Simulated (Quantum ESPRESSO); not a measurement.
# Angle-resolved view of the (110) face of bcc Rb (4-atom slab)

Wanted: the bands by layer, the work function or ionisation potential, and valence spectra of the (110) face of bcc Rb (4-atom slab).

Method: DFT, PBEsol, plane waves, ultrasoft GBRV pseudopotentials, scalar-relativistic, in Quantum ESPRESSO 7.5.

**1. Starting point**

The cell holds 4 atoms: 4 Rb. Its edges and angles: a = 4.854 Å, b = 7.927 Å, c = 27.890 Å, α = 90.0°, β = 90.0°, γ = 144.7°. It derives from Rb. How the cell was made: stoichiometric; both faces alike. Regions: L1, 1 atom (1 Rb); L2, 1 atom (1 Rb); L3, 1 atom (1 Rb); rest, 1 atom (1 Rb). Vacuum lies along c.

**2. Relaxing the atoms**

Levels and vacuum steps follow bond lengths, so the atoms are relaxed first. 2 atoms are held to stand for the bulk.

File relax.in:

```
&control
  calculation = 'relax'
  prefix = 'pes'
  outdir = './tmp'
  pseudo_dir = './pp'
  tprnfor = .true.
  nstep = 45
  forc_conv_thr = 0.00117
/
&system
  ibrav = 0
  nat = 4
  ntyp = 1
  ecutwfc = 40.0
  ecutrho = 200.0
  occupations = 'smearing'
  nbnd = 26
  smearing = 'fd'
  degauss = 0.00367
/
&electrons
  conv_thr = 2.4e-08
  mixing_beta = 0.3
  electron_maxstep = 120
  mixing_mode = 'local-TF'
/
&ions
/
ATOMIC_SPECIES
Rb 85.4678 rb_pbesol_v1.uspp.F.UPF
CELL_PARAMETERS angstrom
 4.854072388 0.000000000 0.000000000
 -6.472096518 4.576463336 0.000000000
 0.000000000 0.000000000 27.890000526
ATOMIC_POSITIONS crystal
Rb 0.000000000 0.000000000 0.713158844
Rb 0.000000000 0.500000000 0.571052948 0 0 0
Rb 0.000000000 0.000000000 0.428947052 0 0 0
Rb 0.000000000 0.500000000 0.286841156
K_POINTS automatic
10 10 1 0 0 0
```

Launch:

```sh
> OMP_NUM_THREADS=1 mpirun -n 4 pw.x -nk 4 -in relax.in > relax.out
```

The log of the run:

```text
Program PWSCF v.7.5 starts

     This program is part of the open-source Quantum ESPRESSO suite
     for quantum simulation of materials; please cite
         "P. Giannozzi et al., J. Phys.:Condens. Matter 21 395502 (2009);
         "P. Giannozzi et al., J. Phys.:Condens. Matter 29 465901 (2017);
         "P. Giannozzi et al., J. Chem. Phys. 152 154105 (2020);
          URL
     in publications or presentations arising from this work. More details at

     Parallel version (MPI & OpenMP), running on       4 processor cores
     Number of MPI processes:                 4
     Threads/MPI process:                     1

     MPI processes distributed on     1 nodes
     49588 MiB available memory on the printing compute node when the environment starts

     Current dimensions of program PWSCF are:
     Max number of different atomic species (ntypx) = 10
     Max number of k-points (npk) =  40000
     Max angular momentum in pseudopotentials (lmaxx) =  4
     Message from routine setup:
     using ibrav=0 with symmetry is DISCOURAGED, use correct ibrav instead

     K-points division:     npool     =       4
     Subspace diagonalization in iterative solution of the eigenvalue problem:
     a serial algorithm will be used

     G-vector sticks info
     --------------------
     sticks:   dense  smooth     PW     G-vecs:    dense   smooth      PW
     Sum        1259    1019    333               199847   143007   26857

     Using Slab Decomposition

     bravais-lattice index     =            0
     lattice parameter (alat)  =       9.1729  a.u.
     unit-cell volume          =    4181.0115 (a.u.)^3
     number of atoms/cell      =            4
     number of atomic types    =            1
     number of electrons       =        36.00
     number of Kohn-Sham states=           26
     kinetic-energy cutoff     =      40.0000  Ry
     charge density cutoff     =     200.0000  Ry
     scf convergence threshold =      2.4E-08
     mixing beta               =       0.3000
     number of iterations used =            8  local-TF  mixing
     energy convergence thresh.=      1.0E-04
     force convergence thresh. =      1.2E-03
     Exchange-correlation= SLA  PW   PSX  PSC
                           (   1   4  10   8   0   0   0)
     nstep                     =           45

     celldm(1)=   9.172867  celldm(2)=   0.000000  celldm(3)=   0.000000
     celldm(4)=   0.000000  celldm(5)=   0.000000  celldm(6)=   0.000000

     crystal axes: (cart. coord. in units of alat)
               a(1) = (   1.000000   0.000000   0.000000 )
               a(2) = (  -1.333333   0.942809   0.000000 )
               a(3) = (   0.000000   0.000000   5.745691 )

     reciprocal axes: (cart. coord. in units 2 pi/alat)
               b(1) = (  1.000000  1.414214 -0.000000 )
               b(2) = (  0.000000  1.060660  0.000000 )
               b(3) = (  0.000000 -0.000000  0.174043 )

     PseudoPot. # 1 for Rb read from file:
     ./pp/rb_pbesol_v1.uspp.F.UPF
     Pseudo is Ultrasoft + core correction, Zval =  9.0
     Generated by new atomic code, or converted to UPF format
     Using radial grid of  881 points,  6 beta functions with:
                l(1) =   0
                l(2) =   0
                l(3) =   1
                l(4) =   1
                l(5) =   2
                l(6) =   2
     Q(r) pseudized with  8 coefficients,  rinner =    1.900   1.900   1.900
                                                       1.900   1.900

     atomic species   valence    mass     pseudopotential
     Rb                9.00    85.46780     Rb( 1.00)

      4 Sym. Ops., with inversion, found ( 2 have fractional translation)

   Cartesian axes

     site n.     atom                  positions (alat units)
         1        Rb     tau(   1) = (   0.0000000   0.0000000   4.0975904  )
         2        Rb     tau(   2) = (  -0.6666667   0.4714045   3.2810938  )
         3        Rb     tau(   3) = (   0.0000000   0.0000000   2.4645973  )
         4        Rb     tau(   4) = (  -0.6666667   0.4714045   1.6481007  )

     number of k points=    52  Fermi-Dirac smearing, width (Ry)=  0.0037
                       cart. coord. in units 2pi/alat
        k(    1) = (   0.0000000   0.0000000   0.0000000), wk =   0.0200000
        k(    2) = (   0.0000000   0.1060660   0.0000000), wk =   0.0400000
        k(    3) = (   0.0000000   0.2121320   0.0000000), wk =   0.0400000
        k(    4) = (   0.0000000   0.3181981   0.0000000), wk =   0.0400000
        k(    5) = (   0.0000000   0.4242641   0.0000000), wk =   0.0400000
        k(    6) = (   0.0000000  -0.5303301   0.0000000), wk =   0.0200000
        k(    7) = (   0.1000000   0.1414214   0.0000000), wk =   0.0400000
        k(    8) = (   0.1000000   0.2474874   0.0000000), wk =   0.0400000
        k(    9) = (   0.1000000   0.3535534   0.0000000), wk =   0.0400000
        k(   10) = (   0.1000000   0.4596194   0.0000000), wk =   0.0400000
        k(   11) = (   0.1000000   0.5656854   0.0000000), wk =   0.0400000
        k(   12) = (   0.1000000  -0.3889087   0.0000000), wk =   0.0400000
        k(   13) = (   0.1000000  -0.2828427   0.0000000), wk =   0.0400000
        k(   14) = (   0.1000000  -0.1767767   0.0000000), wk =   0.0400000
        k(   15) = (   0.1000000  -0.0707107   0.0000000), wk =   0.0400000
        k(   16) = (   0.1000000   0.0353553   0.0000000), wk =   0.0400000
[...]
k(   45) = (   0.4000000   0.3535534   0.0000000), wk =   0.0400000
        k(   46) = (   0.4000000   0.4596194   0.0000000), wk =   0.0400000
        k(   47) = (  -0.5000000  -0.7071068   0.0000000), wk =   0.0200000
        k(   48) = (  -0.5000000  -0.6010408   0.0000000), wk =   0.0400000
        k(   49) = (  -0.5000000  -0.4949747   0.0000000), wk =   0.0400000
        k(   50) = (  -0.5000000  -0.3889087   0.0000000), wk =   0.0400000
        k(   51) = (  -0.5000000  -0.2828427   0.0000000), wk =   0.0400000
        k(   52) = (  -0.5000000  -1.2374369   0.0000000), wk =   0.0200000

     Dense  grid:   199847 G-vectors     FFT dimensions: (  45,  72, 240)

     Smooth grid:   143007 G-vectors     FFT dimensions: (  40,  64, 216)

     Estimated max dynamical RAM per process >     406.99 MB

     Estimated total dynamical RAM >       1.45 GB

     Initial potential from superposition of free atoms

     starting charge      33.9770, renormalised to      36.0000

     negative rho (up, down):  2.898E-01 0.000E+00
     Starting wfcs are   40 randomized atomic wfcs

     total cpu time spent up to now is        8.5 secs

[...]
negative rho (up, down):  2.731E-01 0.000E+00

     total cpu time spent up to now is      222.2 secs

     End of self-consistent calculation

          k = 0.0000 0.0000 0.0000 ( 17831 PWs)   bands (ev):

   -28.7820 -28.7820 -28.5790 -28.5765 -12.8949 -12.8942 -12.8284 -12.8284
   -12.8174 -12.8174 -12.6966 -12.6496 -12.6432 -12.6317 -12.6226 -12.6225
    -1.6472  -1.3014  -0.7327  -0.0400   0.9636   1.3629   1.9394   2.6489
     2.7040   2.8970

          k = 0.0000 0.1061 0.0000 ( 17861 PWs)   bands (ev):

   -28.7817 -28.7817 -28.5787 -28.5763 -12.8938 -12.8933 -12.8333 -12.8332
   -12.8205 -12.8205 -12.6952 -12.6558 -12.6410 -12.6362 -12.6264 -12.6255
    -1.5568  -1.2132  -0.6467   0.0458   1.0053   1.4237   1.9883   2.6923
     2.7151   2.7839

          k = 0.0000 0.2121 0.0000 ( 17868 PWs)   bands (ev):

   -28.7811 -28.7811 -28.5779 -28.5759 -12.8910 -12.8909 -12.8512 -12.8510
   -12.8232 -12.8232 -12.6925 -12.6707 -12.6524 -12.6414 -12.6316 -12.6278
    -1.2920  -0.9562  -0.3977   0.2919   1.1283   1.5942   2.1134   2.3573
     2.5287   2.8651

          k = 0.0000 0.3182 0.0000 ( 17853 PWs)   bands (ev):

   -28.7804 -28.7804 -28.5768 -28.5754 -12.8879 -12.8877 -12.8750 -12.8749
   -12.8246 -12.8244 -12.6956 -12.6912 -12.6665 -12.6467 -12.6318 -12.6290
    -0.8718  -0.5522  -0.0127   0.6651   1.3276   1.6383   1.8790   1.9863
     2.2776   2.4391

          k = 0.0000 0.4243 0.0000 ( 17883 PWs)   bands (ev):

   -28.7797 -28.7797 -28.5759 -28.5751 -12.8944 -12.8943 -12.8854 -12.8852
   -12.8253 -12.8252 -12.7084 -12.7084 -12.6656 -12.6529 -12.6310 -12.6298
    -0.3251  -0.0378   0.4490   0.9461   1.1989   1.2990   1.6046   1.6959
     2.2356   2.2599

          k = 0.0000-0.5303 0.0000 ( 17904 PWs)   bands (ev):

   -28.7795 -28.7795 -28.5752 -28.5752 -12.9017 -12.9017 -12.8844 -12.8844
[...]
2.0562   2.0562

          k = 0.1000 0.1414 0.0000 ( 17839 PWs)   bands (ev):

[...]
2.7470   2.7561

          k = 0.1000 0.2475 0.0000 ( 17831 PWs)   bands (ev):

[...]
2.3236   2.8856

          k = 0.1000 0.3536 0.0000 ( 17845 PWs)   bands (ev):

[...]
2.1273   2.4256

          k = 0.1000 0.4596 0.0000 ( 17847 PWs)   bands (ev):

[...]
2.1653   2.2268

          k = 0.1000 0.5657 0.0000 ( 17839 PWs)   bands (ev):

[...]
2.0241   2.2028

          k = 0.1000-0.3889 0.0000 ( 17856 PWs)   bands (ev):

[...]
2.2821   2.3888

          k = 0.1000-0.2828 0.0000 ( 17860 PWs)   bands (ev):

[...]
2.4810   2.5148

          k = 0.1000-0.1768 0.0000 ( 17883 PWs)   bands (ev):

[...]
2.7410   2.8618

          k = 0.1000-0.0707 0.0000 ( 17883 PWs)   bands (ev):

[...]
2.7553   2.9602

          k = 0.1000 0.0354 0.0000 ( 17861 PWs)   bands (ev):

[...]
k = 0.2000 0.2828 0.0000 ( 17821 PWs)   bands (ev):

[...]
k = 0.2000 0.3889 0.0000 ( 17837 PWs)   bands (ev):

[...]
k = 0.2000 0.4950 0.0000 ( 17867 PWs)   bands (ev):

[...]
k = 0.2000 0.6010 0.0000 ( 17865 PWs)   bands (ev):

[...]
k = 0.2000 0.7071 0.0000 ( 17851 PWs)   bands (ev):

[...]
k = 0.2000-0.2475 0.0000 ( 17862 PWs)   bands (ev):

[...]
k = 0.2000-0.1414 0.0000 ( 17867 PWs)   bands (ev):

[...]
k = 0.2000-0.0354 0.0000 ( 17883 PWs)   bands (ev):

[...]
k = 0.3000-0.1061 0.0000 ( 17862 PWs)   bands (ev):

[...]
k = 0.4000 0.7778 0.0000 ( 17867 PWs)   bands (ev):

[...]
k = 0.4000 0.8839 0.0000 ( 17879 PWs)   bands (ev):

[...]
k = 0.4000 0.9899 0.0000 ( 17851 PWs)   bands (ev):

[...]
k = 0.4000 0.0354 0.0000 ( 17856 PWs)   bands (ev):

[...]
k = 0.4000 0.1414 0.0000 ( 17883 PWs)   bands (ev):

[...]
k = 0.4000 0.2475 0.0000 ( 17847 PWs)   bands (ev):

[...]
k = 0.4000 0.3536 0.0000 ( 17867 PWs)   bands (ev):

[...]
2.1308   2.1689

          k = 0.4000 0.4596 0.0000 ( 17859 PWs)   bands (ev):

[...]
2.0611   2.1085

          k =-0.5000-0.7071 0.0000 ( 17886 PWs)   bands (ev):

[...]
2.0174   2.8552

          k =-0.5000-0.6010 0.0000 ( 17861 PWs)   bands (ev):

[...]
2.0009   2.5883

          k =-0.5000-0.4950 0.0000 ( 17868 PWs)   bands (ev):

[...]
1.8796   2.3604

          k =-0.5000-0.3889 0.0000 ( 17865 PWs)   bands (ev):

[...]
-12.8467 -12.8465 -12.7098 -12.7086 -12.6725 -12.6604 -12.6480 -12.6418
     0.1493   0.4255   0.8852   0.9740   1.2391   1.4881   1.6599   1.7909
     2.0439   2.3860

          k =-0.5000-0.2828 0.0000 ( 17839 PWs)   bands (ev):

   -28.7793 -28.7793 -28.5754 -28.5748 -12.9004 -12.9003 -12.8839 -12.8837
   -12.8317 -12.8316 -12.7132 -12.7131 -12.6652 -12.6554 -12.6359 -12.6355
     0.1621   0.4053   0.5997   0.7044   1.0957   1.3430   1.5558   1.7596
     2.0241   2.2028

          k =-0.5000-1.2374 0.0000 ( 17904 PWs)   bands (ev):

   -28.7795 -28.7795 -28.5752 -28.5752 -12.9017 -12.9017 -12.8844 -12.8844
   -12.8256 -12.8256 -12.7149 -12.7149 -12.6595 -12.6595 -12.6304 -12.6304
     0.3050   0.3050   0.5144   0.5144   1.1636   1.1636   1.6456   1.6456
     2.0562   2.0562

     the Fermi energy is     0.2534 ev

!    total energy              =    -212.46471344 Ry
     estimated scf accuracy    <          2.8E-09 Ry
     smearing contrib. (-TS)   =      -0.00236064 Ry
     internal energy E=F+TS    =    -212.46235279 Ry

     The total energy is F=E-TS. E is the sum of the following terms:
     one-electron contribution =    -464.35111282 Ry
     hartree contribution      =     232.74228778 Ry
     xc contribution           =     -51.54318954 Ry
     ewald contribution        =      70.68966178 Ry

     convergence has been achieved in  16 iterations

     negative rho (up, down):  2.731E-01 0.000E+00

     Forces acting on atoms (cartesian axes, Ry/au):

     atom    1 type  1   force =     0.00000000    0.00000000   -0.00051284
     atom    2 type  1   force =     0.00000000    0.00000000    0.00025915
     atom    3 type  1   force =     0.00000000    0.00000000   -0.00025915
     atom    4 type  1   force =     0.00000000    0.00000000    0.00051284

     Total force =     0.000725     Total SCF correction =     0.000038

     BFGS Geometry Optimization
     Energy error            =      5.3E-07 Ry
     Gradient error          =      5.1E-04 Ry/Bohr

     bfgs converged in   1 scf cycles and   0 bfgs steps
     (criteria: energy <  1.0E-04 Ry, force <  1.2E-03 Ry/Bohr)

     End of BFGS Geometry Optimization

     Final energy             =    -212.4647134388 Ry
Begin final coordinates

ATOMIC_POSITIONS (crystal)
Rb               0.0000000000        0.0000000000        0.7131588440
Rb               0.0000000000        0.5000000000        0.5710529480    0   0   0
Rb               0.0000000000        0.0000000000        0.4289470520    0   0   0
Rb               0.0000000000        0.5000000000        0.2868411560
End final coordinates

     XML data file, charge density, pseudopotentials, collected wavefunctions

     Called by init_run:

     Called by electrons:

     Called by c_bands:

     Called by *egterg:

     Called by h_psi:
                                        0.00s GPU  (    1096 calls)

     General routines

     Parallel routines

=------------------------------------------------------------------------------=
   JOB DONE.
=------------------------------------------------------------------------------=
```

Elapsed: 3.7 min, on 4 MPI ranks of Intel Xeon 6975P-C (Granite Rapids), shared host.

No atom moved by 0.005 Å in the relaxation.

This step gave:

```yaml
free_energy: -2890.7297 eV
fermi_energy: 0.2534 eV
```

(Continued in part 2 of 5.)

[Logs are printed without paths, hosts, clocks, repeated set-up lines and the standing remarks that a program may print on its own settings, such as how far it seeks lower states.]

[Hosts, paths, dates, database ids (printed as entryN), source tags and the programs' standing remarks are cut or masked in the printed files.]

[Maps of the electrostatic potential energy from the unnamed code leave out the sawtooth potential of an applied field or a dipole correction, so their vacuum need not be flat; work functions include it.]
